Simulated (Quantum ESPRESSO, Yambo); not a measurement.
**CdWO4 (P2/c): G0W0 in Yambo against the screening cutoff**

Aim: move the screening cutoff of a G0W0 run on CdWO4 (P2/c) over a wide range.

Calculated with Yambo 5.3.0; LDA and many-body steps on it, plane waves.

### Step 1. Starting point

Symmetry: P2/c, No. 13, monoclinic system. The conventional cell has a = 5.040 Å, b = 5.870 Å, c = 5.084 Å, α = 90.00°, β = 91.48°, γ = 90.00°. Nearest to Cd lie 6 O at 2.20 to 2.43 Å. Nearest to W lie 6 O at 1.78 to 2.15 Å. O has 2 W at 1.92 to 2.15 Å and 1 Cd at 2.20 Å nearest. Nearest to O lie 1 W at 1.78 Å and 2 Cd at 2.28 to 2.43 Å. Farther neighbours and most contacts between anions are not listed.

Coordinates:

```xyz
12
Lattice="5.0400 0.0000 0.0000 0.0000 5.8701 0.0000 -0.1310 0.0000 5.0824" Properties=species:S:1:pos:R:3 pbc="T T T"
Cd    2.4873    4.0932    1.2706
Cd    2.4218    1.7769    3.8118
W    -0.0327    1.0481    1.2706
W    -0.0982    4.8220    3.8118
O     0.8926    0.5606    4.8303
O     3.9510    0.5606    2.7933
O     4.0164    5.3095    0.2521
O     0.9581    5.3095    2.2891
O     1.1694    2.1737    1.9511
O     3.8051    2.1737    0.5901
O     3.7396    3.6964    3.1313
O     1.1039    3.6964    4.4923
```

The cell and positions come from the Crystallography Open Database and are kept as given unless a step says otherwise. Spin-orbit coupling is left out unless a step names it.

### Step 2. 1 Ha

This step: Yambo 5.3.0; G0W0 on LDA, plane waves, norm-conserving pseudopotentials.

G0W0 replaces the xc potential by the self-energy, built once from these orbitals. Only a window of levels is corrected, while the sums run over the empty bands that the input names.

gw7.in

```
HF_and_locXC
gw0
dyson
ppa
em1d
rim_cut
RandQpts= 1000000
RandGvec= 1 RL
EXXRLvcs= 94 Ry
VXCRLvcs= 376 Ry
Chimod= "HARTREE"
% BndsRnXp
 1 | 131 |
%
NGsBlkXp= 2 Ry
% LongDrXp
 1 | 1 | 1 |
%
% GbndRnge
 1 | 131 |
%
DysSolver= "n"
ExtendOut
PPAPntXp= 27.21138 eV
% QPkrange
 3 | 3 | 57 | 60 |
 1 | 1 | 57 | 60 |
%
```

Command:

```bash
OMP_NUM_THREADS=2 mpirun -n 4 yambo -F gw7.in -J gw7 -C gw7 > gw7.log
```

The program printed:

```text
 Yambo, version 5.3.0

 [02] CORE Variables Setup
 =========================

  [... cell, symmetries and grids as in the set-up ...]

  [02.05] Energies & Occupations
  ==============================

  [X] === General ===
  [X] Electronic Temperature                        :  0.000000  0.000000 [eV K]
  [X] Bosonic    Temperature                        :  0.000000  0.000000 [eV K]
  [X] Finite Temperature mode                       : no
  [X] El. density                                   :  0.77146E+24 [cm-3]
  [X] Fermi Level                                   :  8.728327 [eV]

  [X] === Gaps and Widths ===
  [X] Conduction Band Min                           :  2.997649 [eV]
  [X] Valence Band Max                              :  0.000000 [eV]
  [X] Filled Bands                                  :   58
  [X] Empty Bands                                   :    59   349
  [X] Direct Gap                                    :  2.997649 [eV]
  [X] Direct Gap localized at k                     :  3
  [X] Indirect Gap                                  :  2.997649 [eV]
  [X] Indirect Gap between kpts                     :  3  3
  [X] Last valence band width                       :  0.441199 [eV]
  [X] 1st conduction band width                     :  0.717368 [eV]

 [03] Transferred momenta grid and indexing
 ==========================================

 IBZ Q-points                                      :  12
 BZ  Q-points                                      :  16

 K/Q-points units:
 rlu = crystal or reduced units; cc = cartesian coordinates; iku = interal k-units

 Q [ 1]         [rlu]:  0.000000  0.000000  0.000000
 Q [ 2]         [rlu]:  0.35366E-17   0.0000     -0.50000
 Q [ 3]         [rlu]:  0.000000 -0.500000  0.000000
 Q [ 4]         [rlu]:  0.35366E-17 -0.50000     -0.50000
 Q [ 5]         [rlu]:  0.25000       0.0000     -0.63661E-18
 Q [ 6]         [rlu]:  0.250000  0.000000 -0.500000
 Q [ 7]         [rlu]:  0.25000     -0.50000     -0.63661E-18
 Q [ 8]         [rlu]:  0.250000 -0.500000 -0.500000
 Q [ 9]         [rlu]: -0.50000       0.0000      0.12732E-17
 Q [10]         [rlu]:  0.500000  0.000000 -0.500000
 Q [11]         [rlu]: -0.50000     -0.50000      0.12732E-17
 Q [12]         [rlu]:  0.500000  0.500000 -0.500000

 [04] Coloumb potential Random Integration (RIM)
 ===============================================

  [04.01] RIM initialization
  ==========================

  * Diagonal components only detected *

  8 x (sBL volume)        :  0.122227 [a.u.]
  sBZ random points       :  1000000
  Points outside the sBZ  :   7990763
  RL volume               :  0.244454 [a.u.]
  Integrated volume       :  0.244736 [a.u.]

  [04.02] RIM integrals
  =====================

  Gamma point sphere radius             :  0.090020 [a.u.]
  Points outside the sphere             :   802047
  [Int_sBZ(q=0) 1/q^2]*(Vol_sBZ)^(-1/3) =:  7.360908
                                 should be <:  7.795600

  Summary of Coulomb integrals for non-metallic bands |Q|[au] RIM/Bare

  Q [1] 0.100000E-4 0.944239 * Q [5] 0.164981 0.757648
  Q [3] 0.283208 1.090704 * Q [2] 0.327100 1.166716
  Q [7] 0.327758 1.035984 * Q [9] 0.329963 0.924099
  Q [6] 0.362537 1.099478 * Q [4] 0.432668 1.091057
  Q [11] 0.434836 0.993103 * Q [10] 0.458595 1.023114
  Q [8] 0.460044 1.064249 * Q [12] 0.538996 1.023870

 [WARNING] [Xp] User bands 1-131 break level degeneracy

 [05] Dipoles
 ============

  [05.01] Setup: observables and procedures
  =========================================

  [WARNING] [x,Vnl] slows the Dipoles computation. To neglect it rename the ns.kb_pp file

 [06] Dynamic Dielectric Matrix (PPA)
 ====================================

 [WR./gw7//ndb.pp]---------------------------------------------------------------
  Brillouin Zone Q/K grids (IBZ/BZ)                :  12  16  12  16
  RL vectors                                       :  18397 [WF]
  Coulomb cutoff potential                         : none
  Electronic Temperature                           :  0.000000 [K]
  Bosonic    Temperature                           :  0.000000 [K]
  PPA    diel. fun.  energies                      : Slater exchange(X)+Perdew & Wang(C)
  wavefunctions                                    : Slater exchange(X)+Perdew & Wang(C)
  Global Gauge                                     : length
  X matrix size                                    :   45
  X band range                                     :    1  131
  X e/h energy range                               : -1.000000 -1.000000 [eV]
  X Time ordering                                  : R
  X Hxc Kernel                                     : HARTREE
  X Drude frequency                                :  0.000000  0.000000
  X poles                                          :  100.0000 [o/o]
  RL vectors in the sum                            :  18397
  [r,Vnl] included                                 : yes
  Field direction                                  :  0.577350E-5  0.577350E-5  0.577350E-5
  BZ energy Double Grid                            : no
  BZ energy DbGd points                            : 0
  BZ Q point size factor                           : -1.000000
  X Optical Averaged directions                    : none

 [07] Local Exchange-Correlation + Non-Local Fock
 ================================================

 [VXC] Plane waves :  125031
 [EXS] Plane waves :  15645

 QP @ state[ 1 ] K range:  1  1
 QP @ state[ 1 ] b range:   57   60
 QP @ state[ 2 ] K range:  3  3
 QP @ state[ 2 ] b range:   57   60

 [xc] Functional : Slater exchange(X)+Perdew & Wang(C)
 [xc] LIBXC used to calculate xc functional
  PP Number of Atomic Species                      :  3
  NLCC RL compoments                               :  125031
  PP Number of Atomic Species                      :  3
  NLCC RL compoments                               :  125031

 [xc] E_xc :  -72.74790 [Ha]
      E_xc :  -145.4958 [Ry]

  Local XC kind (lXC) : Slater exchange(X)+Perdew & Wang(C)
  Non-Local XC kind (nlXC) : Hartree-Fock

  Corrections @ K [1] :  [eV]
 <57|nlXC|57> = -24.80884 -0.16259E-17 <57|lXC|57> = -19.76322  0.000000
 <58|nlXC|58> = -25.53299 -0.79808E-17 <58|lXC|58> = -20.82945 -0.18882E-15
 <59|nlXC|59> = -11.91698  0.66353E-18 <59|lXC|59> = -17.16864  0.37763E-15
 <60|nlXC|60> = -12.37477 -0.20737E-17 <60|lXC|60> = -18.08660 -0.59005E-17

  Corrections @ K [3] :  [eV]
 <57|nlXC|57> = -24.48096 -0.47020E-17 <57|lXC|57> = -19.43870 -0.15489E-16
 <58|nlXC|58> = -25.78578 -0.78411E-17 <58|lXC|58> = -20.95771  0.18882E-15
 <59|nlXC|59> = -11.49919  0.26015E-17 <59|lXC|59> = -17.10840 -0.64906E-16
 <60|nlXC|60> = -11.09630 -0.16446E-17 <60|lXC|60> = -16.65712 -0.21242E-15

 [08] Dyson equation: Newton solver
 ==================================

  [08.01] G0W0 (W PPA)
  ====================

  [  GW  ] Bands range     :    1  131
  [GW/PPA] G damping       :  0.100000 [eV]

  QP @ state[ 1 ] K range:  1  1
  QP @ state[ 1 ] b range:   57   60
  QP @ state[ 2 ] K range:  3  3
  QP @ state[ 2 ] b range:   57   60

   Sc/G bands                                       :    1  131
   Sc/G damping                                     :  0.100000 ev
   Sc bands terminator                              : no
   Sx RL components                                 :  15645

   QP @ state[ 1 ] K range                          :  1  1
   QP @ state[ 1 ] b range                          :   57   60
   QP @ state[ 2 ] K range                          :  3  3
   QP @ state[ 2 ] b range                          :   57   60
   GF energies kind                                 : Slater exchange(X)+Perdew & Wang(C)
   GF WF`s kind                                     : Slater exchange(X)+Perdew & Wang(C)
   Xs energies kind                                 : Slater exchange(X)+Perdew & Wang(C)
   Xs WF`s kind                                     : Slater exchange(X)+Perdew & Wang(C)

 [11] Game Over & Game summary
```

Wall time 89 s (4 MPI ranks of Arm Neoverse V2, shared host); peak memory 7.3 GiB.

Numbers from this step:

```
G0W0 gap on the points computed              : 5.615 eV
starting gap on the mesh                     : 2.998 eV
k of the valence top                         : 0, -0.5, 0
k of the conduction bottom                   : 0, -0.5, 0
least direct G0W0 gap on the computed points : 5.615 eV
Z at the valence top                         : 0.8120
Z at the conduction bottom                   : 0.8355
```

The gap on the mesh goes from 3.00 eV to 5.61 eV, a correction of +2.62 eV.

### Step 3. 1.75 Ha

gw8.in, as its differences from gw7.in of step 2:

```diff
@@ -14,3 +14,3 @@
 %
-NGsBlkXp= 2 Ry
+NGsBlkXp= 3.5 Ry
 % LongDrXp
```

Command:

```bash
OMP_NUM_THREADS=2 mpirun -n 4 yambo -F gw8.in -J gw8 -C gw8 > gw8.log
```

The program printed:

```text
 Yambo, version 5.3.0

 [02] CORE Variables Setup
 =========================

  [... cell, symmetries and grids as in the set-up ...]

  [02.05] Energies & Occupations
  ==============================

  [X] === General ===
  [X] Electronic Temperature                        :  0.000000  0.000000 [eV K]
  [X] Bosonic    Temperature                        :  0.000000  0.000000 [eV K]
  [X] Finite Temperature mode                       : no
  [X] El. density                                   :  0.77146E+24 [cm-3]
  [X] Fermi Level                                   :  8.728327 [eV]

  [X] === Gaps and Widths ===
  [X] Conduction Band Min                           :  2.997649 [eV]
  [X] Valence Band Max                              :  0.000000 [eV]
  [X] Filled Bands                                  :   58
  [X] Empty Bands                                   :    59   349
  [X] Direct Gap                                    :  2.997649 [eV]
  [X] Direct Gap localized at k                     :  3
  [X] Indirect Gap                                  :  2.997649 [eV]
  [X] Indirect Gap between kpts                     :  3  3
  [X] Last valence band width                       :  0.441199 [eV]
  [X] 1st conduction band width                     :  0.717368 [eV]

 [03] Transferred momenta grid and indexing
 ==========================================

 IBZ Q-points                                      :  12
 BZ  Q-points                                      :  16

 K/Q-points units:
 rlu = crystal or reduced units; cc = cartesian coordinates; iku = interal k-units

 Q [ 1]         [rlu]:  0.000000  0.000000  0.000000
 Q [ 2]         [rlu]:  0.35366E-17   0.0000     -0.50000
 Q [ 3]         [rlu]:  0.000000 -0.500000  0.000000
[...]
[xc] LIBXC used to calculate xc functional
  PP Number of Atomic Species                      :  3
  NLCC RL compoments                               :  125031
  PP Number of Atomic Species                      :  3
  NLCC RL compoments                               :  125031

 [xc] E_xc :  -72.74790 [Ha]
      E_xc :  -145.4958 [Ry]

  Local XC kind (lXC) : Slater exchange(X)+Perdew & Wang(C)
  Non-Local XC kind (nlXC) : Hartree-Fock

  Corrections @ K [1] :  [eV]
 <57|nlXC|57> = -24.80884 -0.16259E-17 <57|lXC|57> = -19.76322  0.000000
 <58|nlXC|58> = -25.53299 -0.79808E-17 <58|lXC|58> = -20.82945 -0.18882E-15
 <59|nlXC|59> = -11.91698  0.66353E-18 <59|lXC|59> = -17.16864  0.37763E-15
[...]
Corrections @ K [3] :  [eV]
[...]
<59|nlXC|59> = -11.49919  0.26015E-17 <59|lXC|59> = -17.10840 -0.64906E-16
 <60|nlXC|60> = -11.09630 -0.16446E-17 <60|lXC|60> = -16.65712 -0.21242E-15

 [08] Dyson equation: Newton solver
 ==================================

  [08.01] G0W0 (W PPA)
  ====================

  [  GW  ] Bands range     :    1  131
  [GW/PPA] G damping       :  0.100000 [eV]

  QP @ state[ 1 ] K range:  1  1
  QP @ state[ 1 ] b range:   57   60
  QP @ state[ 2 ] K range:  3  3
  QP @ state[ 2 ] b range:   57   60

   Sc/G bands                                       :    1  131
   Sc/G damping                                     :  0.100000 ev
   Sc bands terminator                              : no
   Sx RL components                                 :  15645

   QP @ state[ 1 ] K range                          :  1  1
   QP @ state[ 1 ] b range                          :   57   60
   QP @ state[ 2 ] K range                          :  3  3
   QP @ state[ 2 ] b range                          :   57   60
   GF energies kind                                 : Slater exchange(X)+Perdew & Wang(C)
   GF WF`s kind                                     : Slater exchange(X)+Perdew & Wang(C)
   Xs energies kind                                 : Slater exchange(X)+Perdew & Wang(C)
   Xs WF`s kind                                     : Slater exchange(X)+Perdew & Wang(C)

 [11] Game Over & Game summary
```

Elapsed: 95 s, on 4 MPI ranks; peak memory 7.3 GiB; 11 min of CPU time.

This step gave:

| Quantity | Value |
| --- | --- |
| G0W0 gap on the points computed | 5.095 eV |
| starting gap on the mesh | 2.998 eV |
| k of the valence top | 0, -0.5, 0 |
| k of the conduction bottom | 0, -0.5, 0 |
| least direct G0W0 gap on the computed points | 5.095 eV |
| Z at the valence top | 0.7874 |
| Z at the conduction bottom | 0.8254 |

Against the run before, the gap moves by −0.520 eV.

(Continued in part 2 of 2.)

[Paths, hosts, dates, memory and timing lines, banners, echoed tables and standing remarks are left out of the program output.]

[Logs are printed without paths, hosts, clocks, repeated set-up lines and the standing remarks that a program may print on its own settings, such as how far it seeks lower states.]

[Runs of the session that timed out or met a known fault of the program may be left out.]

[Hosts, paths, dates, database ids (printed as entryN), source tags and the programs' standing remarks are cut or masked in the printed files.]

[This study's Quantum ESPRESSO runs used version 7.5.]
